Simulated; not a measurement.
# Si3N4 (P6_3/m): Cd_Si, q = +1, part 2 of 2

One charge state (+1) of a substitutional impurity in Si3N4 (P6_3/m), run in a cell of 126 host atoms with 1 Si taken out and 1 Cd put in.

Plane-wave PAW DFT, PBEsol; relaxation and single points of a defect supercell at fixed charge in a uniform background.

So far: Set-up; Relaxation, PBEsol.

## 3. Levels and charges at this geometry

Level of this step: plane-wave PAW DFT, PBEsol; single point of a charged defect supercell on the structure relaxed with PBEsol; PAW set soft_1.

Defect states can disperse in a cell of this size, so the energy is taken again at a 2×2×2 shifted mesh, on the relaxed structure. This run also reports how far each state near the gap is spread, and the spin density at the nuclei.

The sampling is now a 2×2×2 shifted mesh.

File qp1_M3.point/input.yaml:

```yaml
crystal:
  checkpoint: "../qp1_M3.relax.run"
  host: checkpoint
total_charge: 1
basis:
  ecutwfc: 420
  xc_grid: 2
hamiltonian:
  xc: pbesol
  pseudopotentials: { kind: paw, paw: { folder: soft_1 }, xc_functional: pbe }
kpoints:
  mp_grid: { grid: [2, 2, 2], shift: [0.5, 0.5, 0.5] }
magnetization:
  spin_polarized: true
  initial_magnetization: 3
  spin_locking: { lock_magnetization: hard }
scf:
  occupations: { method: fermi_dirac, width: 0.01 }
  max_iter: 80
output:
  forces: true
  eigenvalues: true
  charged_corrections:
    epsilon: [4.29, 4.29, 4.37]
    static_epsilon: [8.29, 8.29, 8.25]
    defect_position: [0.352834, 0.473222, 0.583333]
  eigenstates: { localisation: true }
  populations: true
  efg: {}
checkpoint:
  read: "../qp1_M3.relax.run"
  write: "../qp1_M3.point.run"
  compress: false
  write_wavefunctions: false
  write_every: 100000
```

Launch:

```sh
$ dft run input.yaml --threads 8 --pin off --max-ram 15073MiB --backend cpu --events-out ev --progress --plain --runs-dir out
```

Numbers of over 12 decimals in the logs are rounded to 6 here.

The log of the run:

```text
[...]
crystal.checkpoint: the structure is that of <dir>, a `relax` run, at its step 8: its result, under pbesol at a charge of 1 e; 126 atoms read, 0 with a starting moment; crystal.structure_sha256 for this input is
Cd: output.efg is read without spin–orbit coupling, which moves field gradients at and beside such atoms by some per cent and up to a factor of two; PAW files take it under magnetization.noncollinear and magnetization.spin_orbit
[...]
Crystal: 126 atoms, lattice volume = 1318.628 Å³
Basis set: ecut = 420 eV, 25805 PW (Γ), exchange–correlation on 180×180×120 points (8 copies of the dense FFT grid, shifted against one another)
Bands: 423, of which v1, the nominal top of the filled ones, is band 296 counted from 1 (295 counted from 0)
Symmetry: 1 space group operations
[...]
k-points: 4 of 8 (time reversal used)
[...]
Stability of the state it starts from, as read at its close in the collinear treatment: not read negative (Ritz values of 1 − χ₀K, real part plus size of imaginary part, from 0.90 to 1.2, by its mixing steps under no symmetry); [...]
Starting moments: Σ|m| = 3 μB on 126 of 126 sites; this step starts from the density that it was given
[...]
iter 1 solved again at ethr=1.12e-5 eV; its pass at ethr=3.10e-3 eV (dr2=6.59e-2 eV) is discarded
[...]
SCF iter  13: F=-68526.494329 eV  HF=-68526.494329 eV  |F-HF|=1.99e-9  |Δ(HF+E_count)|=   7.35e-9  Δρ=4.20e-7 (↑2.81e-7 ↓4.20e-7)  dr2=7.30e-9  dr2_m=4.43e-10  M=3.000 μB ∫|m|=3.170 μB  ethr=1.08e-11  ⟨swp⟩=3.0  Hψ=6757  notcnv=0
SCF 1 converged in 13 iterations: F = -68526.494329 eV  dr2 = 7.30e-9
[...]
SCF converged after 13 iterations
[...]
Magnetization: 3.0000 μB (297.0000 up, 294.0000 down)
Absolute magnetization: 3.1741 μB (∫|ρ↑−ρ↓|, with the PAW one-centre terms)
[...]
Per-site moments (μB) at R_I (Å): [(-9.388024008199158e-6, 0.712412), (0.000282802, 0.686870), (-5.943138612375366e-5, 0.711108), [... 123 left out ...]
Free energy (F): -68526.494329 eV
[...]
Internal energy: -68526.489899 eV  (E = F + TS)
E sigma→0 (E₀):  -68526.492114 eV
Entropy (-TS):   -0.004431 eV (-0.035 meV/atom)
Fermi energy:    8.066376 (↑ 10.430325, ↓ 8.040775) eV
[...]
--- Forces (eV/Å), atoms counted from 1 ---
  atom   1  Si    -0.00242798    -0.03824980    -0.01547531
  atom   2  Si     0.03179450     0.03129328     0.04502781
  [... 41 atoms left out ...]
  atom  44  Cd    -0.02028352    -0.01889119     0.01631024
  [... 7 atoms left out ...]
  atom  52  Si    -0.02694788     0.09201725     0.01087054
  [... 3 atoms left out ...]
  atom  56  Si    -0.06360925    -0.01650560     0.01105759
  [... 5 atoms left out ...]
  atom  62  N      0.03057026    -0.03430154    -0.01821511
  [... 4 atoms left out ...]
  atom  67  N     -0.01890784     0.02270125    -0.00341544
  [... 3 atoms left out ...]
  atom  71  N      0.01583545     0.01451375    -0.02175549
  [... 11 atoms left out ...]
  atom  83  N      0.01690133     0.01852340    -0.01220404
  [... 2 atoms left out ...]
  atom  86  Si     0.04188951     0.00751162    -0.05725549
  [... 26 atoms left out ...]
  atom 113  N     -0.02545617     0.02895954     0.02608045
  [... 13 atoms left out ...]
  max |Σ_I F_I| component: 2.44e-5 eV/Å
--- PAW observables at the nuclei: V_zz in 10²¹ V/m², potentials from the cell's mean, atoms counted from 1 ---
  [... 2 lines on atoms farther from the defect left out ...]
  atom   2  Si V_zz =    -1.835688   η = 0.8445   by run symmetry: allowed
            electrostatic potential = -1360.341759 V   contact ρ = 12820.452825 e/Å³   contact ρ_s (e/Å³): all electrons -0.107923, valence -0.105374
  [... 82 lines on atoms farther from the defect left out ...]
  atom  44  Cd V_zz =    -5.643189   η = 0.8794   by run symmetry: allowed
[...]
atom  52  Si V_zz =    +0.763790   η = 0.6536   by run symmetry: allowed
[...]
atom  56  Si V_zz =    +1.622727   η = 0.1104   by run symmetry: allowed
[...]
atom  62  N  V_zz =    +1.962725   η = 0.3642   by run symmetry: allowed
[...]
atom  67  N  V_zz =    -1.578237   η = 0.2432   by run symmetry: allowed
[...]
atom  71  N  V_zz =    +1.145300   η = 0.8483   by run symmetry: allowed
[...]
atom  83  N  V_zz =    -4.776150   η = 0.0206   by run symmetry: allowed
[...]
atom  86  Si V_zz =    -1.848295   η = 0.8621   by run symmetry: allowed
[...]
atom 113  N  V_zz =    +1.136048   η = 0.8491   by run symmetry: allowed
[...]
F Makov-Payne    = n/a  (the rows are of the electrons' constant alone; dft place-levels tells what screens the charge)
[...]
--- Band table (eV; the first three rows and the last of 8) ---
[...]
[... further k-points left out ...]
--- Löwdin populations: 126 sites ---
  site symbol       q [e]    m [muB]
     0     Si      2.6354    -0.0013
     1     Si      2.6738    -0.0059
  [... 41 atoms left out ...]
    43     Cd     18.4111     0.0642
  [... 7 atoms left out ...]
    51     Si      2.6491    -0.0110
  [... 3 atoms left out ...]
    55     Si      2.6527    -0.0116
  [... 5 atoms left out ...]
    61      N      5.8468     0.5834
  [... 4 atoms left out ...]
    66      N      5.9408     0.3327
  [... 3 atoms left out ...]
    70      N      5.9770     0.2405
  [... 11 atoms left out ...]
    82      N      5.8962     0.0061
  [... 2 atoms left out ...]
    85     Si      2.6739    -0.0059
  [... 26 atoms left out ...]
   112      N      5.9779     0.2384
  [... 13 atoms left out ...]
  spilling = 0.013831 (of n_electrons = 591.000000)
```

Run time: 6.3 min. Hardware: 8 threads of Arm Neoverse V1, shared host; peak memory 11 GiB; 49 min of CPU time.

Under PBEsol at a 2×2×2 shifted mesh the largest force component on this structure is 0.09 eV/Å.

From eigenstates.tsv, first k-point; energies on the run's zero. The participation number counts the atoms that a state is spread over, of 126; bands count from 0.

| spin | band | energy (eV) | occupation | participation | largest share on | share |
| --- | --- | --- | --- | --- | --- | --- |
| down | 288 | 7.684 | 1.00 | 56.6 | N108 | 0.06 |
| down | 289 | 7.753 | 1.00 | 26.8 | N108 | 0.10 |
| down | 290 | 7.790 | 1.00 | 40.8 | N113 | 0.09 |
| down | 291 | 7.853 | 1.00 | 37.8 | N61 | 0.07 |
| down | 292 | 7.954 | 1.00 | 42.9 | N62 | 0.06 |
| down | 293 | 7.999 | 0.98 | 29.5 | N71 | 0.09 |
| down | 294 | 8.076 | 0.03 | 16.1 | N71 | 0.14 |
| down | 295 | 8.153 | 0.00 | 14.6 | N62 | 0.21 |
| down | 296 | 8.201 | 0.00 | 15.9 | N62 | 0.17 |
| down | 297 | 12.802 | 0.00 | 93.0 | Si98 | 0.02 |
| down | 298 | 12.874 | 0.00 | 110.8 | Si7 | 0.02 |
| up | 291 | 7.717 | 1.00 | 54.0 | N106 | 0.04 |
| up | 292 | 7.755 | 1.00 | 40.7 | N71 | 0.07 |
| up | 293 | 7.812 | 1.00 | 32.2 | N23 | 0.08 |
| up | 294 | 7.855 | 1.00 | 37.5 | N64 | 0.06 |
| up | 295 | 7.931 | 1.00 | 55.3 | N66 | 0.05 |
| up | 296 | 7.961 | 1.00 | 48.6 | N24 | 0.05 |
| up | 297 | 12.792 | 0.00 | 92.7 | Si98 | 0.02 |
| up | 298 | 12.862 | 0.00 | 110.8 | Si7 | 0.02 |
| up | 299 | 12.909 | 0.00 | 96.2 | Si13 | 0.03 |
| up | 300 | 13.054 | 0.00 | 84.0 | Si56 | 0.02 |
| up | 301 | 13.081 | 0.00 | 86.4 | Si56 | 0.03 |

Valence electrons by atom (Löwdin), nearest atoms first, with the excess over far atoms of the same element, which can also hold differences between inequivalent host sites (the log counts sites from 0):

| atom | distance from the centre (Å) | electrons | excess |
| --- | --- | --- | --- |
| Cd44 | 0.04 | 18.411 | - |
| N67 | 2.03 | 5.941 | 0.044 |
| N113 | 2.05 | 5.978 | 0.081 |
| N62 | 2.05 | 5.847 | -0.050 |
| N71 | 2.05 | 5.977 | 0.080 |
| Si86 | 2.93 | 2.674 | 0.038 |
| Si2 | 2.93 | 2.674 | 0.038 |
| N83 | 3.09 | 5.896 | -0.001 |

The largest moments in the atoms' spheres: N62 0.38, N67 0.21, N71 0.15, N113 0.14, Cd44 0.09, N104 0.07 μB.

Contact couplings A = (2/3) μ0 ge μB gN μN ρs / (2S h), for each element's most abundant magnetic isotope:

| atom | isotope | distance from the centre (Å) | contact spin density (e/Å³) | A (MHz) |
| --- | --- | --- | --- | --- |
| Cd44 | 111Cd | 0.04 | -1.92 | 90.3 |
| Si52 | 29Si | 3.15 | -0.164 | 7.2 |
| Si56 | 29Si | 3.11 | -0.144 | 6.3 |
| N62 | 14N | 2.05 | 0.332 | 5.3 |
| Si86 | 29Si | 2.93 | -0.109 | 4.8 |
| Si2 | 29Si | 2.93 | -0.108 | 4.7 |
| Si49 | 29Si | 3.16 | -0.104 | 4.6 |
| Si91 | 29Si | 3.16 | -0.104 | 4.5 |
| N67 | 14N | 2.03 | 0.204 | 3.3 |
| Si47 | 29Si | 3.17 | -0.0679 | 3.0 |

From the caveats of place-levels on the PBEsol run of this state at a 2×2×2 shifted mesh, each cut to its opening words:

- charge +1 (3 μB): it parts from the run at its places by a charge that spreads by about 2.4 Å along one vector (1.5 Å or more is wide), by its potential at epsilon [4.29, 4.29, [...]
- charge +1 (3 μB): its displacements don't fall off away from the defect: farther atoms stand 0.025 Å off the host's places
- charge +1 (3 μB): its moments are held at its close (magnetization.spin_locking), by a field of 0.014 eV a Bohr magneton, and its energy and levels are of the state that this [...]

## 4. Results

| Quantity | Value |
| --- | --- |
| charge | +1 |
| total moment | 3.00 μB, locked in the input |
| energy gained in the first finished relaxation of this state as set up | 10.63 eV, from the randomly displaced start |
| largest displacement from the ideal sites | 0.32 Å |
| neighbours of Cd44 | N 2.03, N 2.03, N 2.06, N 2.06, Si 2.93, Si 2.93 Å |
| move of Cd44 off its site | 0.04 Å |
| states at the filling edge | filled in part |
| largest moment in an atom's sphere | 0.38 μB on N62 |

What this shows: At charge +1 the cell relaxes by 10.63 eV from its start (a figure that depends in part on that start) in its first finished relaxation; after the last one (PBEsol) atoms stand up to 0.32 Å from the ideal sites. place-levels (PBEsol) holds charge +1 at 1 μB (lowest) and 3 μB (0.00 eV over the lowest), and puts (+1/0) at -0.15 eV (with band filling) above the valence top, with a gap of 4.19 eV. The energy fell by 10.629 eV from the randomly displaced start; against the sites as typed, N62 ends farthest off, by 0.32 Å. Under PBEsol at a 2×2×2 shifted mesh, some levels at the filling edge are filled in part, under a smearing of 0.01 eV. Under PBEsol the spin or a carrier reads as spread out; as far as it is, those hyperfine couplings shrink as the cell grows and aren't those of a centre alone. Keep in mind: the images are only 8.7 Å apart; PBEsol makes the gap too small and tends to spread out bound carriers; spin–orbit coupling, which can matter with heavy atoms, is left out.

[Logs are printed without paths, hosts, clocks, repeated set-up lines and the standing remarks that a program may print on its own settings, such as how far it seeks lower states.]

[Hosts, paths, dates, database ids (printed as entryN), source tags and the programs' standing remarks are cut or masked in the printed files.]

[A defect's name tells the site on which it was built; relaxed atoms can leave that site.]

[For some hosts the program warned that the k-mesh of the response run may be too coarse for force constants and the static dielectric constant; such warnings are not shown here.]
